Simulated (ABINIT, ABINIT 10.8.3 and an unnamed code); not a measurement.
**Excitons of In2S3 (R-3c): kernels and approximations**

Wanted: excitons and ε₂ of In2S3 (R-3c), with cost.

Method: PBEsol and many-body steps on it, plane waves, in ABINIT 10.8.3 and the unnamed code.

Most raw output is cut from this account.

## Step 1: Starting point

It takes space group R-3c (No. 167, trigonal). The conventional cell has a = 6.561 Å, b = 6.561 Å, c = 17.570 Å, α = 90.00°, β = 90.00°, γ = 120.00°. Nearest to In lie 6 S at 2.51 to 2.75 Å. Nearest to S lie 4 In at 2.51 to 2.75 Å. Farther neighbours and most contacts between anions are not listed.

Structure file:

```cif
data_structure
_symmetry_space_group_name_H-M 'R-3c:H'
_symmetry_Int_Tables_number 167
_cell_length_a 6.5610
_cell_length_b 6.5610
_cell_length_c 17.5700
_cell_angle_alpha 90.000
_cell_angle_beta 90.000
_cell_angle_gamma 120.000
_cell_volume 655.00
loop_
_atom_site_label
_atom_site_type_symbol
_atom_site_symmetry_multiplicity
_atom_site_Wyckoff_symbol
_atom_site_fract_x
_atom_site_fract_y
_atom_site_fract_z
_atom_site_occupancy
In1 In 12 c 0.66667 0.33333 0.18833 1
S1 S 18 e 0.64333 0.66667 0.41667 1
```

The cell and positions come from the Crystallography Open Database and are kept as given unless a step says otherwise.

## Step 2: Empty states on the mesh, 2×2×2 mesh, 264 bands

This step: ABINIT 10.8.3; DFT, PBEsol, plane waves, norm-conserving pseudopotentials.

The sums over transitions need many empty states on a uniform mesh; this step solves for them.

File run.abi:

```
acell 3*1.0 Angstrom
rprim 
  3.280500000020 1.893997558088 5.856666666700
  -3.280500000020 1.893997558088 5.856666666700
  0.000000000000 -3.787995116177 5.856666666700
ntypat 2
znucl 49 16
natom 10
typat 1 1 1 1 2 2 2 2 2 2
xred 
  0.355000000000 0.355000000000 0.355000000000
  0.145000000000 0.145000000000 0.145000000000
  0.645000000000 0.645000000000 0.645000000000
  0.855000000000 0.855000000000 0.855000000000
  0.560000000000 0.940000000000 0.250000000000
  0.250000000000 0.560000000000 0.940000000000
  0.940000000000 0.250000000000 0.560000000000
  0.440000000000 0.060000000000 0.750000000000
  0.750000000000 0.440000000000 0.060000000000
  0.060000000000 0.750000000000 0.440000000000
pp_dirpath "pseudos"
pseudos "In.upf, S.upf"
ecut 31
ngkpt 2 2 2
nshiftk 1
shiftk 0 0 0
kptopt 1
chksymbreak 0
iscf -2
irdden 1
istwfk *1
nband 264
nbdbuf 24
tolwfr 1e-09
nstep 60
prtvol 0
indata_prefix "in"
outdata_prefix "out"
tmpdata_prefix "tmp"
```

Command:

```
$ OMP_NUM_THREADS=1 mpirun -n 4 abinit run.abi > log
```

This step gave:

| Property | Result |
| --- | --- |
| gap | 0.6106 eV |
| k of the valence top | 0.5, 0, 0 |
| k of the conduction bottom | 0, 0, 0 |
| least direct gap | 0.6857 eV |
| k points computed | 4 |
| lowest point of the top converged band, above the valence top | 46.55 eV |

On this mesh the gap is 0.611 eV.

The density comes from a self-consistent run that is not shown.

## Step 3: Screening, 2×2×2 mesh, 240 bands, screening to 119.7 eV

The RPA dielectric matrix is built and inverted for each q.

This step: RPA screening on PBEsol, plane waves, norm-conserving pseudopotentials.

run.abi: that of step 2 with these lines changed.

```diff
@@ -28,10 +28,11 @@
 chksymbreak 0
-iscf -2
-irdden 1
 istwfk *1
-nband 264
-nbdbuf 24
-tolwfr 1e-09
-nstep 60
-prtvol 0
+occopt 1
+irdwfk 1
+optdriver 3
+nband 240
+ecuteps 4.4
+inclvkb 2
+awtr 1
+symchi 1
 indata_prefix "in"
```

This step gave:

```
ε∞ with local fields, on this mesh, along the program's q direction : 41.64
the same without local fields                                       : 43.82
plasma frequency                                                    : 23.57 eV
plane waves in the screening matrix                                 : 665
```

Local fields lower ε∞ by 5 %. On a Γ-centred mesh this coarse the value itself is usually too large, while a short band sum pulls it down.

## Step 4: Self-energy, 2×2×2 mesh, 240 bands, screening to 119.7 eV

The self-energy is evaluated for the states that the input lists, and the levels follow from it, in one-shot runs by the linearised quasiparticle equation.

This step: G0W0 on PBEsol, plane waves, norm-conserving pseudopotentials.

run.abi: that of step 3 with these lines changed.

```diff
@@ -31,8 +31,17 @@
 irdwfk 1
-optdriver 3
+optdriver 4
 nband 240
+gwcalctyp 0
+ecutsigx 31
+symsigma 1
+nkptgw 2
+kptgw 
+  0.5000000000 0.0000000000 0.0000000000
+  0.0000000000 0.0000000000 0.0000000000
+bdgw 
+  43 46
+  43 46
 ecuteps 4.4
-inclvkb 2
-awtr 1
-symchi 1
+irdscr 1
+ppmodel 1
 indata_prefix "in"
```

Numbers from this step:

- G0W0 gap on the points computed: 1.111 eV
- starting gap on the mesh: 0.6106 eV
- k of the valence top: 0.5, 0, 0
- k of the conduction bottom: 0, 0, 0
- least direct G0W0 gap on the computed points: 1.245 eV

The gap on the mesh goes from 0.61 eV to 1.11 eV, a correction of +0.50 eV.

The gap opens by 0.500 eV; the next steps shift the empty bands rigidly by 0.500 eV. The least direct G0W0 gap is 1.245 eV, so this shift leaves the direct transitions −0.06 eV off.

## Step 5: Excitons

Optical absorption needs the electron-hole interaction, solved here in a basis of vertical transitions on the mesh.

This step: Bethe-Salpeter equation on PBEsol with a scissors shift, plane waves, norm-conserving pseudopotentials.

run.abi: that of step 4 with these lines changed.

```diff
@@ -31,17 +31,17 @@
 irdwfk 1
-optdriver 4
-nband 240
-gwcalctyp 0
-ecutsigx 31
-symsigma 1
-nkptgw 2
-kptgw 
-  0.5000000000 0.0000000000 0.0000000000
-  0.0000000000 0.0000000000 0.0000000000
-bdgw 
-  43 46
-  43 46
-ecuteps 4.4
+optdriver 99
+bs_calctype 1
+mbpt_sciss 0.500 eV
+bs_loband 28
+nband 52
+bs_exchange_term 1
+bs_coulomb_term 11
+bs_coupling 0
+bs_algorithm 1
+bs_freq_mesh 0 7 0.05 eV
+zcut 0.15 eV
+ecuteps 4
+ecutwfn 15.5
+inclvkb 2
 irdscr 1
-ppmodel 1
 indata_prefix "in"
```

This step gave:

- direct gap of the transition levels: 1.186 eV
- transitions in the window: 1088
- first strong exciton (over a fiftieth of the strongest listed): 1.141 eV
- lowest state: 1.141 eV
- binding of the lowest state below the direct gap: 0.04465 eV
- Coulomb term of one mesh cell: 0.08156 eV

The binding is 0.55 times the screened Coulomb term of one mesh cell (0.08 eV), so it is not shown settled.

The lowest state lies at 1.141 eV, 0.045 eV under the direct gap.

Lines within 3 meV are set at the lowest of them, and the highest group, which the list may cut short, is left out. Lines of the exciton spectrum (strongest = 100):

```csv
position (eV),lines merged,"oscillator strength, relative"
1.141,2,86
1.239,1,100
1.256,2,0.0
1.419,2,0.0
2.025,2,40
2.794,2,0.0
2.803,4,0.1
```

Mean over the three Cartesian directions of q; broadening 0.15 eV; transition window only. Limits: finite bands, cutoff and mesh; exchange with frozen shells missing; no spin-orbit coupling; coarse k mesh; exciton not shown settled in the k mesh. ε₂ against photon energy; read off at these points:

```csv
photon energy (eV),BSE,no electron-hole interaction,"Kohn-Sham, no shift"
0.00,0,0,0
0.20,0.846,0.728,3.48
0.40,2.00,1.7,11.0
0.60,4.10,3.40,38.9
0.75,7.46,5.99,62.8
0.80,9.36,7.40,57.3
1.00,28.8,21.0,18.6
1.20,66.0,60.9,8.48
1.25,61.3,63.3,7.84
1.40,27.4,34.6,9.17
1.60,10.7,11.8,15.8
1.80,9.13,7.95,5.93
2.00,17.8,13.8,3.00
2.20,8.47,10.3,2.62
2.40,3.77,4.07,3.41
2.60,2.81,2.71,3.28
2.80,3.53,3.16,4.48
3.00,3.38,3.24,7.09
3.20,5.10,4.02,11.7
3.40,7.29,5.20,15.0
3.45,8.70,6.02,15.5
3.60,12.9,9.38,12.2
3.80,16.1,13.2,13.5
3.90,17.5,15.1,11.9
3.95,16.2,15.6,10.7
4.00,14.3,14.9,9.97
4.20,13.1,12.5,9.38
4.40,9.08,11.9,7.37
4.60,8.21,9.47,6.30
4.80,7.86,9.58,6.33
5.00,4.85,6.04,7.38
5.20,5.50,6.70,9.12
5.40,6.87,6.43,13.9
5.60,8.66,8.04,12.0
5.80,11.7,11.3,10.2
5.85,12.1,12.8,9.72
6.00,11.0,13.1,8.86
6.20,8.94,11.3,7.01
6.40,7.31,9.42,5.83
6.60,5.79,8.12,5.14
6.80,4.72,6.18,4.59
```

## Step 6: Triplet (no exchange term)

run.abi: that of step 5 with these lines changed.

```diff
@@ -34,5 +34,5 @@
 mbpt_sciss 0.500 eV
-bs_loband 28
-nband 52
-bs_exchange_term 1
+bs_loband 31
+nband 48
+bs_exchange_term 0
 bs_coulomb_term 11
@@ -40,3 +40,3 @@
 bs_algorithm 1
-bs_freq_mesh 0 7 0.05 eV
+bs_freq_mesh 0 5 0.05 eV
 zcut 0.15 eV
```

The lowest triplet lies at 1.106 eV; without spin-orbit coupling triplets are dark, so no spectrum is read.

## Step 7: Beyond Tamm-Dancoff

run.abi: that of step 6 with these lines changed.

```diff
@@ -36,5 +36,5 @@
 nband 48
-bs_exchange_term 0
+bs_exchange_term 1
 bs_coulomb_term 11
-bs_coupling 0
+bs_coupling 1
 bs_algorithm 1
```

Numbers from this step:

| Property | Result |
| --- | --- |
| direct gap of the transition levels | 1.186 eV |
| transitions in the window | 448 |
| lowest state | 1.14 eV |
| binding of the lowest state below the direct gap | 0.04610 eV |
| Coulomb term of one mesh cell | 0.08156 eV |

The binding is 0.57 times the screened Coulomb term of one mesh cell (0.08 eV), so it is not shown settled.

The lowest state lies at 1.140 eV, 0.046 eV under the direct gap.

## Step 8: Dielectric constant by perturbation theory

This step: unnamed code; DFT, PBEsol, linear response to an electric field, plane waves, PAW.

The response to a uniform field gives ε∞, a yardstick for the screening that GW builds on its mesh.

File input.yaml:

```yaml
crystal:
  lattice:
    - [3.2805, 1.8939975581, 5.8566666667]
    - [-3.2805, 1.8939975581, 5.8566666667]
    - [0.0, -3.7879951162, 5.8566666667]
  atoms:
    - { symbol: In, position: [0.355, 0.355, 0.355] }
    - { symbol: In, position: [0.145, 0.145, 0.145] }
    - { symbol: In, position: [0.645, 0.645, 0.645] }
    - { symbol: In, position: [0.855, 0.855, 0.855] }
    - { symbol: S, position: [0.56, 0.94, 0.25] }
    - { symbol: S, position: [0.25, 0.56, 0.94] }
    - { symbol: S, position: [0.94, 0.25, 0.56] }
    - { symbol: S, position: [0.44, 0.06, 0.75] }
    - { symbol: S, position: [0.75, 0.44, 0.06] }
    - { symbol: S, position: [0.06, 0.75, 0.44] }
kpoints:
  mp_grid: { grid: [4, 4, 4] }
hamiltonian:
  xc: pbesol
scf:
  occupations: { method: fixed }
dielectric: {}
```

Command:

```
$ dft run input.yaml --threads 4 --pin off --max-ram 14745MiB --backend cpu --events-out ev --progress --plain --runs-dir out
```

Wall time 2.1 min (4 threads); peak memory 1.7 GiB.

The field response gives a mean ε∞ of 9.58, which the model screening below takes as its input.

## Step 9: Model screening

This step: ABINIT 10.8.3; Bethe-Salpeter equation on PBEsol with a scissors shift, plane waves, norm-conserving pseudopotentials.

run.abi: that of step 7 with these lines changed.

```diff
@@ -34,9 +34,9 @@
 mbpt_sciss 0.500 eV
-bs_loband 31
-nband 48
+bs_loband 28
+nband 52
 bs_exchange_term 1
-bs_coulomb_term 11
-bs_coupling 1
-bs_algorithm 1
-bs_freq_mesh 0 5 0.05 eV
+bs_coulomb_term 21
+bs_coupling 0
+bs_algorithm 2
+bs_freq_mesh 0 7 0.05 eV
 zcut 0.15 eV
@@ -45,3 +45,6 @@
 inclvkb 2
-irdscr 1
+mdf_epsinf 9.58
+irdden 1
+bs_haydock_niter 300
+bs_haydock_tol -0.02 0
 indata_prefix "in"
```

Command:

```
$ OMP_NUM_THREADS=1 mpirun -n 4 abinit run.abi > log
```

This step gave:

```
direct gap of the transition levels : 1.186 eV
transitions in the window           : 1088
Coulomb term of one mesh cell       : 0.3546 eV
```

## Step 10: First band above the last

run.abi: that of step 9 with these lines changed.

```diff
@@ -34,9 +34,9 @@
 mbpt_sciss 0.500 eV
-bs_loband 28
-nband 52
+bs_loband 47
+nband 46
 bs_exchange_term 1
-bs_coulomb_term 21
+bs_coulomb_term 11
 bs_coupling 0
-bs_algorithm 2
-bs_freq_mesh 0 7 0.05 eV
+bs_algorithm 1
+bs_freq_mesh 0 4 0.05 eV
 zcut 0.15 eV
@@ -45,6 +45,3 @@
 inclvkb 2
-mdf_epsinf 9.58
-irdden 1
-bs_haydock_niter 300
-bs_haydock_tol -0.02 0
+irdscr 1
 indata_prefix "in"
```

The run stopped with an error.

The program's words: Wrong number of transitions: my_hsize= 0

The fault put into this input: a window without a filled band.

## Step 11: The runs together

```csv
run,mesh,transitions,broadening (eV),direct gap (eV),lowest state (eV),binding (eV),mesh cell's term (eV),tallest peak (eV),height
excitons,2×2×2,1088,0.15,1.186,1.141,0.045,0.082,1.20,66.0
triplet (no exchange term),2×2×2,448,0.15,1.186,1.106,0.080,0.082,-,-
beyond Tamm-Dancoff,2×2×2,448,0.15,1.186,1.140,0.046,0.082,1.20,63.4
model screening,2×2×2,1088,0.15,1.186,-,-,0.355,0.95,64.7
```

## Step 12: What came out

| Item | Value |
| --- | --- |
| excitons | lowest state 1.141 eV (not settled in the k mesh) |
| triplet (no exchange term) | lowest state 1.106 eV (not settled in the k mesh) |
| beyond Tamm-Dancoff | lowest state 1.140 eV (not settled in the k mesh) |
| model screening | tallest peak 0.9 eV |

What this shows: On the 2×2×2 mesh the lowest exciton lies at 1.141 eV, 0.045 eV below the direct gap; one cell of the mesh carries a screened Coulomb term of 0.08 eV by a cubic estimate, rough for this lattice, so this binding is not shown settled. Triplet (no exchange term), against «excitons (2×2×2)»: the lowest state moves by −0.035 eV (keys changed: bs_loband, nband, bs_exchange_term and bs_freq_mesh). Triplets are dark. Beyond Tamm-Dancoff, against «excitons (2×2×2)»: the lowest state stays within 0.01 eV (keys changed: bs_loband, nband, bs_coupling and bs_freq_mesh). Model screening, against «excitons (2×2×2)»: the tallest peak goes from 1.20 eV to 0.95 eV (keys changed: bs_coulomb_term, bs_algorithm, irdscr, mdf_epsinf, irdden, bs_haydock_niter and bs_haydock_tol). For «beyond Tamm-Dancoff» the program prints the energy to 0.01 eV alone, so further digits and smaller shifts mean nothing. Lines within a few meV of each other can be one level split by numerical noise, or distinct levels. Screening is static and electronic alone, and only transitions inside the band window count. The 2×2×2 mesh is coarse for this cell, which bears on the long-range parts of exchange and screening. The norm-conserving file of at least one element keeps a d shell over frozen s and p shells of the same row. Exchange with those shells is missing from the self-energy, an error of 0.3 to 0.9 eV in cases checked, whose sign depends on which edge lies on those atoms. The many-body steps are scalar-relativistic: spin-orbit coupling is not in them.

[Paths, hosts, dates, memory and timing lines, banners, echoed tables and standing remarks are left out of the program output.]

[Logs are printed without paths, hosts, clocks, repeated set-up lines and the standing remarks that a program may print on its own settings, such as how far it seeks lower states.]

[Runs of the session that timed out or met a known fault of the program may be left out.]

[Hosts, paths, dates, database ids (printed as entryN), source tags and the programs' standing remarks are cut or masked in the printed files.]

[G0W0 gaps are taken among the corrected bands and points alone; a level outside them can change the order at an edge.]

[Where the unnamed code stands beside ABINIT at settings called matched, ABINIT's density can come from a denser mesh and the files from another edition; pairs whose starting gaps differed by over 0.03 eV were left out, so agreement reads better than it is.]
